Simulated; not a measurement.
## C (Fd-3m, 2 atoms in the cell): optical mode 1 T2g, doublet against strain, fitted and tested on a withheld row

System: C (Fd-3m, 2 atoms in the cell), 2 C in the cell. From the study “C (Fd-3m, 2 atoms in the cell) under biaxial strain in the (111) plane”.

Method: DFT PBE, scalar-relativistic, plane waves, PAW; PAW set soft_1. Settings shared by all rows: cutoff 420 eV, 12×12×12 k-mesh. These are harmonic frequencies at zero temperature: anharmonic shifts, linewidths and thermal expansion are left out. Only the zone centre was solved, so an instability at another wavevector cannot show here.

Optical modes are counted from below at rest and tracked from member to member by their patterns, and modes that stay within 0.3 cm⁻¹ of each other stand once; labels, where given, are those at rest; the edges not held and the atoms are relaxed in each cell.

Results; the value marked ? is withheld:

| strain (%) | optical mode 1 T2g, doublet (cm⁻¹) |
| --- | --- |
| -4 | 1428.5 |
| -3 | 1393.3 |
| -2 | 1358.3 |
| -1 | 1323.5 |
| 0 | ? |
| 1 | 1255.0 |
| 2 | 1221.4 |
| 3 | 1188.3 |
| 4 | 1155.7 |

**Question.** Choose a law, fit it, and give the withheld optical mode 1 T2g, doublet (strain = 0 %).

**Law.** A mode that keeps its pattern shifts smoothly with strain, linearly at first; a cubic holds the slope and its change. In symbols, ω = c0 + c1 x + c2 x² + c3 x³, x in %, with optical mode 1 T2g, doublet in cm⁻¹.

**Fit.** Least squares on 8 rows gives c0 = 1289.08, c1 = -34.261, c2 = 0.18953 and c3 = 0.010101.

| strain (%) | computed | fit | computed − fit |
| --- | --- | --- | --- |
| -4 | 1428.5 | 1428.51 | -0.01 |
| -3 | 1393.3 | 1393.30 | 0.00 |
| -2 | 1358.3 | 1358.28 | 0.02 |
| -1 | 1323.5 | 1323.52 | -0.02 |
| 1 | 1255.0 | 1255.02 | -0.02 |
| 2 | 1221.4 | 1221.40 | 0.00 |
| 3 | 1188.3 | 1188.28 | 0.02 |
| 4 | 1155.7 | 1155.71 | -0.01 |

At zero strain the mode shifts by -34.3 cm⁻¹, or -2.66 %, for each percent of strain.

**Prediction.** At strain = 0 % the law predicts 1289.08 cm⁻¹. The computed value is 1289.1 cm⁻¹, within one unit of its last digit of the prediction. The row lies between fitted rows, so this is an interpolation. The miss is of the size of the rounding of the printed values.

Measured cost of this study's runs, whether or not they are used above (PBE, C, 2 atoms, k-mesh 12×12×12, cutoff 420 eV), all on 4 threads of Arm Neoverse V2, shared host:

| run | runs | wall time |
| --- | --- | --- |
| cell relaxation | 10 | 0.68 to 2.6 s each |
| DFPT phonons | 9 | 5 to 7.1 s each |

[Hosts, paths, dates, database ids (printed as entryN), source tags and the programs' standing remarks are cut or masked in the printed files.]
